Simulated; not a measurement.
# Charge state 0 of V_C in SiC (F-43m), part 2 of 2

One charge state (0) of a vacancy in SiC (F-43m), run in a cell of 54 host atoms with 1 C taken out.

Plane-wave PAW DFT, r2SCAN; relaxation and single points of a defect supercell.

So far: The structure; Relaxation, r2SCAN.

## Step 2: Relaxation, r2SCAN (continued)

Level of this step: plane-wave PAW DFT, r2SCAN; relaxation of all atoms of a defect supercell; PAW set soft_1.

The steps of the relaxation:

```
step  energy less that of the first step (eV)  largest force component (eV/Å)
   1                                   0.0000                          1.8246
   2                                  -1.2253                          1.0017
   3                                  -1.6755                          0.1527
   4                                  -1.6810                          0.0667
   5                                  -1.6830                          0.0419
   6                                  -1.6837                          0.0279
   7                                  -1.6840                          0.0129
```

The atoms that moved most (Å, from the sites as typed, ahead of the random displacement, the mean shift of all atoms taken out):

```
atom      dx      dy      dz  length
Si32   0.021   0.051  -0.039   0.068
Si28   0.021  -0.044   0.045   0.066
 C24  -0.001  -0.027   0.028   0.039
 C31  -0.001   0.028  -0.026   0.039
Si27  -0.016  -0.006  -0.012   0.021
 C22  -0.015   0.004  -0.011   0.019
 C12   0.003  -0.018   0.003   0.019
Si44  -0.014   0.005   0.011   0.018
```

The largest force component ends at 0.0129 eV/Å, within the tolerance of 0.02 eV/Å. The energy fell by 1.68 eV, counted from the randomly displaced start.

Neighbours of the ideal centre at the end:

```
atom  distance (Å)
Si32         1.847
Si28         1.849
Si44         1.904
Si27         1.905
 C31         3.041
 C24         3.043
 C16         3.078
 C12         3.082
 C29         3.086
 C45         3.087
 C33         3.088
 C39         3.089
 C43         3.092
 C26         3.093
 C10         3.094
 C22         3.099
```

## Step 3: Single point

This run also reports how far each state near the gap is spread, and the spin density at the nuclei.

Contents of q0_M2.point/input.yaml:

```yaml
crystal:
  checkpoint: "../q0_M2.relax.run"
  host: checkpoint
basis:
  ecutwfc: 500
  xc_grid: 2
hamiltonian:
  xc: r2scan
  pseudopotentials: { kind: paw, paw: { folder: soft_1 } }
kpoints:
  mp_grid: { grid: [2, 2, 2], shift: [0.5, 0.5, 0.5] }
magnetization:
  spin_polarized: true
  initial_magnetization: 2
  spin_locking: { lock_magnetization: hard }
scf:
  occupations: { method: fixed }
  max_iter: 100
output:
  forces: true
  eigenvalues: true
  charged_corrections:
    epsilon: 7.06
    static_epsilon: 10.43
    defect_position: [0.416667, 0.416667, 0.416667]
  eigenstates: { localisation: true }
  populations: true
  efg: {}
  band_densities: [{ bands: [v1, v1] }, { bands: [c1, c1] }]
  write_density: true
  write_potential: true
  volumetric_format: npy
  elf: true
checkpoint:
  read: "../q0_M2.relax.run"
  write: "../q0_M2.point.run"
  compress: false
  write_wavefunctions: false
  write_every: 100000
```

On the command line:

```bash
$ dft run input.yaml --threads 4 --pin off --max-ram 7536MiB --backend cpu --events-out ev --progress --plain --runs-dir out
```

Numbers of over 12 decimals in the logs are rounded to 6 here.

Output:

```text
[...]
crystal.checkpoint: the structure is that of <dir>, a `relax` run, at its step 7: its result, under r2scan at a charge of 0 e; 53 atoms read, 0 with a starting moment; crystal.structure_sha256 for this input is
[...]
Crystal: 53 atoms, lattice volume = 558.142 Å³
Basis set: ecut = 500 eV, 14163 PW (Γ), exchange–correlation on 144×144×144 points (8 copies of the dense FFT grid, shifted against one another)
Bands: 160, of which v1, the nominal top of the filled ones, is band 106 counted from 1 (105 counted from 0)
Symmetry: 1 space group operations
[...]
k-points: 4 of 8 (time reversal used)
[...]
Stability of the state it starts from, as read at its close in the collinear treatment: not read, because the mixer in use, unlike msr1, does not test its closes by its own steps (another_mixer); its run was given moments
Starting moments: Σ|m| = 2 μB on 53 of 53 sites; this step starts from the density that it was given
[...]
SCF iter   1: F=—  HF=-23809.112512 eV  |F-HF|=—  |Δ(HF+E_count)|=         —  Δρ=6.59e-7 (↑5.94e-7 ↓6.59e-7)  dr2=7.09e-9  dr2_τ=2.10e-11  dr2_m=6.15e-11  M=2.000 μB ∫|m|=2.100 μB  β_m=1.20  ethr=1.06e-11  ⟨swp⟩=3.5  Hψ=2994  notcnv=0
[...]
SCF iter   2: F=-23809.112512 eV  HF=-23809.112512 eV  |F-HF|=2.25e-9  |Δ(HF+E_count)|=   2.38e-9  Δρ=4.84e-7 (↑4.49e-7 ↓4.84e-7)  dr2=3.70e-9  dr2_τ=1.19e-11  dr2_m=2.81e-11  M=2.000 μB ∫|m|=2.100 μB  ethr=3.34e-12  ⟨swp⟩=7.0  Hψ=6014  notcnv=0
SCF 1 converged in 2 iterations: F = -23809.112512 eV  dr2 = 3.70e-9
[...]
this state was not tested for a lower state beside it, because the mixer in use, unlike msr1, does not test its closes by its own steps (another_mixer; see scf.mixing.algorithm and scf.lower_state_search)
SCF converged after 2 iterations
Magnetization: 2.0000 μB (107.0000 up, 105.0000 down)
Absolute magnetization: 2.1034 μB (∫|ρ↑−ρ↓|, with the PAW one-centre terms)
[...]
Per-site moments (μB) at R_I (Å): [(0.000673403, 0.778265), (0.000894902, 0.776161), (0.00864567, 0.776094), [... 50 left out ...]
Free energy (F): -23809.112512 eV
[...]
Internal energy: -23809.112512 eV  (E = F + TS)
E sigma→0 (E₀):  -23809.112512 eV
Fermi energy:    11.354908 (↑ 11.411174, ↓ 8.999001) eV
[...]
--- Forces (eV/Å), atoms counted from 1 ---
  atom   1  Si     0.00005967    -0.00078304    -0.00175093
  atom   2  C     -0.00180697     0.00135270    -0.00074255
  [... 9 atoms left out ...]
  atom  12  C      0.00253458    -0.00412825    -0.00351363
  [... 3 atoms left out ...]
  atom  16  C     -0.00186615     0.00496031     0.00118408
  [... 7 atoms left out ...]
  atom  24  C     -0.00190536     0.00190626    -0.00505146
  [... 2 atoms left out ...]
  atom  27  Si     0.00487581    -0.01084152     0.00314347
  atom  28  Si    -0.00205581     0.00678481     0.00984086
  atom  29  C      0.00551567     0.00328861    -0.00157159
  [... 1 atom left out ...]
  atom  31  C      0.00138284     0.00414711     0.00040683
  atom  32  Si     0.00042182    -0.01286065    -0.00106088
  [... 11 atoms left out ...]
  atom  44  Si     0.00514776     0.01291608    -0.00175477
  atom  45  C     -0.00424644    -0.00304689     0.00216914
  [... 8 atoms left out ...]
  max |Σ_I F_I| component: 2.07e-3 eV/Å
--- PAW observables at the nuclei: V_zz in 10²¹ V/m², potentials from the cell's mean, atoms counted from 1 ---
  [... 22 lines on atoms farther from the defect left out ...]
  atom  12  C  V_zz =    +0.598283   η = 0.2565   by run symmetry: allowed
            electrostatic potential = -418.266562 V   contact ρ = 865.685095 e/Å³   contact ρ_s (e/Å³): all electrons +0.227218, valence +0.235083
  [... 6 lines on atoms farther from the defect left out ...]
  atom  16  C  V_zz =    +0.627546   η = 0.2510   by run symmetry: allowed
[...]
atom  24  C  V_zz =    +1.138332   η = 0.1106   by run symmetry: allowed
[...]
atom  27  Si V_zz =    +1.365404   η = 0.0722   by run symmetry: allowed
[...]
atom  28  Si V_zz =    +3.923861   η = 0.2982   by run symmetry: allowed
[...]
atom  29  C  V_zz =    +0.461677   η = 0.1266   by run symmetry: allowed
[...]
atom  31  C  V_zz =    +1.138342   η = 0.1153   by run symmetry: allowed
[...]
atom  32  Si V_zz =    +3.847003   η = 0.3200   by run symmetry: allowed
[...]
atom  44  Si V_zz =    +2.483345   η = 0.0426   by run symmetry: allowed
[...]
atom  45  C  V_zz =    +0.406047   η = 0.2540   by run symmetry: allowed
[...]
--- Band table (eV; the first three rows and the last of 8) ---
[...]
[... further k-points left out ...]
--- Löwdin populations: 53 sites ---
  site symbol       q [e]    m [muB]
     0     Si      2.9479     0.0020
     1      C      4.9715     0.0026
  [... 9 atoms left out ...]
    11      C      4.9496     0.0259
  [... 3 atoms left out ...]
    15      C      4.9488     0.0253
  [... 7 atoms left out ...]
    23      C      4.9351     0.0023
  [... 2 atoms left out ...]
    26     Si      3.3150     0.4795
    27     Si      3.2305     0.2363
    28      C      4.9562     0.0470
  [... 1 atom left out ...]
    30      C      4.9348     0.0019
    31     Si      3.2332     0.2417
  [... 11 atoms left out ...]
    43     Si      3.2738     0.3992
    44      C      4.9551     0.0435
  [... 8 atoms left out ...]
  spilling = 0.010389 (of n_electrons = 212.000000)
--- Band densities, each state counted as filled ---
  window                                       electrons  max residual (eV)  cut levels
  bands: [v1, v1]                    1.000000 + 1.000000             3.3e-5           0
  bands: [c1, c1]                    1.000000 + 1.000000             1.9e-5           0
```

The job ended after 74 s (4 threads of Intel Xeon Platinum 8175M at 2.50GHz (Skylake/Cascade Lake), shared host; peak memory 2.7 GiB; 4.3 min of CPU time).

States next to the filling edge at the first k-point, on the run's own zero (eigenstates.tsv). The participation number counts the atoms that a state is spread over, of 53; bands count from 0.

```
spin  band  energy (eV)  occupation  participation  largest share on  share
down    99        8.358        1.00           37.4               C31   0.04
down   100        8.415        1.00           38.5               C53   0.05
down   101        8.514        1.00           36.3               C53   0.04
down   102        8.527        1.00           35.9               C53   0.05
down   103        8.991        1.00           34.0                C6   0.04
down   104        8.999        1.00           34.4               C14   0.05
down   105       11.836        0.00           16.3              Si27   0.19
down   106       12.103        0.00           45.4              Si44   0.06
down   107       12.115        0.00           45.1              Si32   0.05
down   108       12.387        0.00           38.1              Si27   0.09
down   109       12.419        0.00           14.8              Si28   0.16
  up   101        8.484        1.00           36.5               C53   0.04
  up   102        8.492        1.00           35.8               C18   0.05
  up   103        8.965        1.00           33.5                C6   0.05
  up   104        8.965        1.00           33.5               C14   0.05
  up   105       10.855        1.00            8.6              Si27   0.28
  up   106       11.411        1.00            8.5              Si44   0.28
  up   107       11.782        0.00           10.9              Si32   0.19
  up   108       12.033        0.00           47.9              Si32   0.04
  up   109       12.113        0.00           45.5              Si44   0.05
  up   110       12.235        0.00           48.1              Si27   0.04
  up   111       12.817        0.00           48.6              Si32   0.04
```

Under r2SCAN at the first k-point of a 2×2×2 shifted mesh, the highest filled state is spin up, spread over 8 of 53 atoms, and the lowest empty one, 0.37 eV above it, is spin up, spread over 11 of 53 atoms.

Löwdin populations of the atoms near the centre, and their excess over far atoms of the same element, which can also hold differences between inequivalent host sites (the log counts sites from 0):

```
atom  distance from the centre (Å)  electrons  excess
Si32                          1.85      3.233   0.285
Si28                          1.85      3.231   0.282
Si44                          1.90      3.274   0.326
Si27                          1.90      3.315   0.367
 C31                          3.04      4.935  -0.037
 C24                          3.04      4.935  -0.037
 C16                          3.08      4.949  -0.023
 C12                          3.08      4.950  -0.022
```

The largest moments in the atoms' spheres: Si27 0.11, Si44 0.09, Si32 0.05, Si28 0.05, C10 0.04, C33 0.04 μB.

Isotropic hyperfine couplings from the contact spin densities (Fermi contact term with core polarisation, no dipolar part), the largest:

```
atom  isotope  distance from the centre (Å)  contact spin density (e/Å³)  A (MHz)
Si27     29Si                          1.90                         3.76   -247.8
Si44     29Si                          1.90                         3.14   -206.7
Si32     29Si                          1.85                         2.07   -136.1
Si28     29Si                          1.85                         2.01   -132.6
 Si3     29Si                          4.74                        0.403    -26.5
 Si7     29Si                          4.74                        0.401    -26.4
 C10      13C                          3.09                        0.306     25.5
 Si9     29Si                          4.75                        0.386    -25.4
Si21     29Si                          4.74                        0.361    -23.7
 C33      13C                          3.09                        0.281     23.4
```

Spin density in the ac plane at fractional y = 0.417, through the centre, with atoms of C within 0.45 Å of it.

Values in e/Å³, 13 rows by 16 columns, each cell a mean:
```
0.00 0.00 0.00 0.00 0.00 0.01 0.02 0.01 0.00 0.00 0.00 0.00 0.00 0.01 0.02 0.01
0.01 0.00 0.00 0.00 0.00 0.01 0.01 0.01 0.00 0.00 0.00 0.00 0.00 0.00 0.01 0.01
0.01 0.01 0.01 0.00 0.00 0.01 0.02 0.02 0.00 0.00 0.00 0.00 0.00 0.00 0.00 0.00
0.00 0.01 0.02 0.00 0.00 0.01 0.03 0.02 0.00 0.00 0.00 0.00 0.00 0.00 0.00 0.00
0.00 0.00 0.00 0.00 0.03 0.03 0.01 0.01 0.00 0.00 0.00 0.00 0.00 0.00 0.00 0.00
0.00 0.00 0.00 0.01 0.05 0.09 0.06 0.02 0.00 0.00 0.00 0.00 0.00 0.00 0.00 0.00
0.01 0.02 0.00 0.01 0.03 0.03 0.02 0.02 0.02 0.01 0.01 0.01 0.01 0.01 0.01 0.00
0.03 0.03 0.02 0.01 0.07 0.06 0.00 0.00 0.06 0.05 0.01 0.03 0.03 0.02 0.02 0.02
0.01 0.01 0.01 0.00 0.04 0.12 0.08 0.02 0.07 0.11 0.03 0.01 0.01 0.01 0.01 0.01
0.00 0.00 0.00 0.00 0.00 0.03 0.06 0.04 0.04 0.06 0.03 0.00 0.00 0.00 0.00 0.00
0.00 0.00 0.00 0.00 0.00 0.01 0.01 0.00 0.01 0.00 0.00 0.00 0.01 0.00 0.00 0.00
0.00 0.00 0.00 0.00 0.00 0.00 0.02 0.02 0.00 0.00 0.00 0.02 0.01 0.00 0.00 0.00
0.00 0.00 0.00 0.00 0.00 0.01 0.03 0.01 0.00 0.00 0.00 0.00 0.00 0.01 0.01 0.00
```
Columns run along a (9.2 Å), rows up along c (9.2 Å). Atoms in or near the plane, at fractional coordinates: C at (0.08, 0.08), C at (0.08, 0.42), C at (0.08, 0.75), C at (0.42, 0.08), C at (0.42, 0.75), C at (0.75, 0.08), C at (0.75, 0.42), C at (0.75, 0.75).

ELF in the ac plane at fractional y = 0.417, through the centre, with atoms of C within 0.45 Å of it. It is the smooth field of the valence electrons, not physical close to the nuclei.

Ten even steps from '0' (0.06) to '9' (0.88), each cell a mean:
```
37777863257777852267777741
54332334554333334544323344
98520015897410026996300037
99851015899740026999620037
76675215775674126766763137
83058635871168536850387447
97349954896269856984289747
89879973599779963799789944
47777874368767752267777741
54433466666533334554333334
98510036898520026996300037
99851014688631026999620037
76675223455543236776763137
83058656654456657850387447
97349977885358877984289747
89879975798547975799789844
47777763478635774357777742
54333333567522466544333334
98520015898520147986300037
99851015899740026899620037
76675115776664126766763137
83058635871178536850387447
97249964896269846994289747
89879983599779963799789944
```
Columns run along a (9.2 Å), rows up along c (9.2 Å). Atoms in or near the plane, at fractional coordinates: C at (0.08, 0.08), C at (0.08, 0.42), C at (0.08, 0.75), C at (0.42, 0.08), C at (0.42, 0.75), C at (0.75, 0.08), C at (0.75, 0.42), C at (0.75, 0.75).

Valence density in the ac plane at fractional y = 0.417, through the centre, with atoms of C within 0.45 Å of it. It is the smooth field of the valence electrons, not physical close to the nuclei.

Ten even steps from '_' (0.1 e/Å³) to '@' (1.7 e/Å³), each cell a mean:
```
..::::::::::::......::::::::::........::::::::::....
......______............______..........______......
--::..________..::--::..________..----::________..::
++++--..______..--++++--..______..==++==::________::
**@@%%==..____..--##@@##--..____..++%%@@**::______::
**@@@@%%==......--##@@@@##--......==@@@@@@**::....::
==%%@@@@##--....::++@@@@@@**--....--##@@@@%%==::..::
::==****++==::....--++****++--::..::==++****==--....
..::::::::::::......::::::::::......::::::::::::....
......______............______..........______......
--::..__________......__________..----::________..::
++++--..__________....__________..==++==::________::
**@@%%==..______________________..==%%@@**::______::
**@@@@%%==....________________....==%%@@@@**::....::
==%%@@@@**--::....__________....::--##@@@@%%==::..::
::==****++--::......________......::--++****==--....
..::::::::::..........______..........::::::::::....
......______..........________..........________....
--::..________..::--::..________..----::________..::
++++--..______..--++++::..______..==++==::________::
**@@%%==..____..--##@@**--..____..==%%%%++::______::
**@@@@%%==..__..--##@@@@##--..__..==%%@@@@++::....::
==%%@@@@##--....::++@@@@@@**--....--##@@@@%%==::..::
::==****++==::....--++****++--::..::==++****==--....
```
Columns run along a (9.2 Å), rows up along c (9.2 Å). Atoms in or near the plane, at fractional coordinates: C at (0.08, 0.08), C at (0.08, 0.42), C at (0.08, 0.75), C at (0.42, 0.08), C at (0.42, 0.75), C at (0.75, 0.08), C at (0.75, 0.42), C at (0.75, 0.75).

From the caveats of place-levels on the r2SCAN run of this state at a 2×2×2 shifted mesh, each cut to its opening words:

- charge 0 (2 μB): filled levels lie above empty ones at the fixed electron count
- charge 0 (2 μB): flagged: stability check not made

## Step 4: Results

| Property | Result |
| --- | --- |
| charge | 0 |
| total moment | 2.00 μB, locked in the input |
| energy over the lowest state of this charge, uncorrected | 0.13 eV |
| energy gained in the first finished relaxation of this state as set up | 1.68 eV, from the randomly displaced start |
| largest displacement from the ideal sites | 0.07 Å |
| atoms nearest to the centre | Si 1.85, Si 1.85, Si 1.90, Si 1.90, C 3.04, C 3.04, C 3.08, C 3.08, C 3.09, C 3.09, C 3.09, C 3.09, C 3.09, C 3.09 Å |
| highest filled state at the first k-point | spin up, spread over 8 of 53 atoms |
| lowest empty state at the first k-point | 0.37 eV above it, spin up, spread over 11 of 53 atoms |
| largest contact hyperfine coupling | -248 MHz (29Si, Si27) |

What this shows: At charge 0 the cell relaxes by 1.68 eV from its start (a figure that depends in part on that start) in its first finished relaxation; after the last one (r2SCAN) atoms stand up to 0.07 Å from the ideal sites; at the first k-point the highest filled state is spread over 8 of 53 atoms and the lowest empty one lies 0.37 eV above it. place-levels (r2SCAN) holds charge 0 at 0 μB (lowest) and 2 μB (0.13 eV over the lowest), and puts (+1/0) at 1.69 eV and (0/−2) at 2.16 eV (with band filling) above the valence top, with a gap of 1.71 eV. Another run of this charge, with another spin or start, lies 0.13 eV lower under r2SCAN at a 2×2×2 shifted mesh, a margin that sampling or further relaxation can turn. The energy fell by 1.684 eV from the randomly displaced start; against the sites as typed, Si32 ends farthest off, by 0.07 Å, once the mean shift is taken out. What this leaves open: r2SCAN makes the gap too small and tends to spread out bound carriers.

[Logs are printed without paths, hosts, clocks, repeated set-up lines and the standing remarks that a program may print on its own settings, such as how far it seeks lower states.]

[Hosts, paths, dates, database ids (printed as entryN), source tags and the programs' standing remarks are cut or masked in the printed files.]

[A defect's name tells the site on which it was built; relaxed atoms can leave that site.]

[For some hosts the program warned that the k-mesh of the response run may be too coarse for force constants and the static dielectric constant; such warnings are not shown here.]
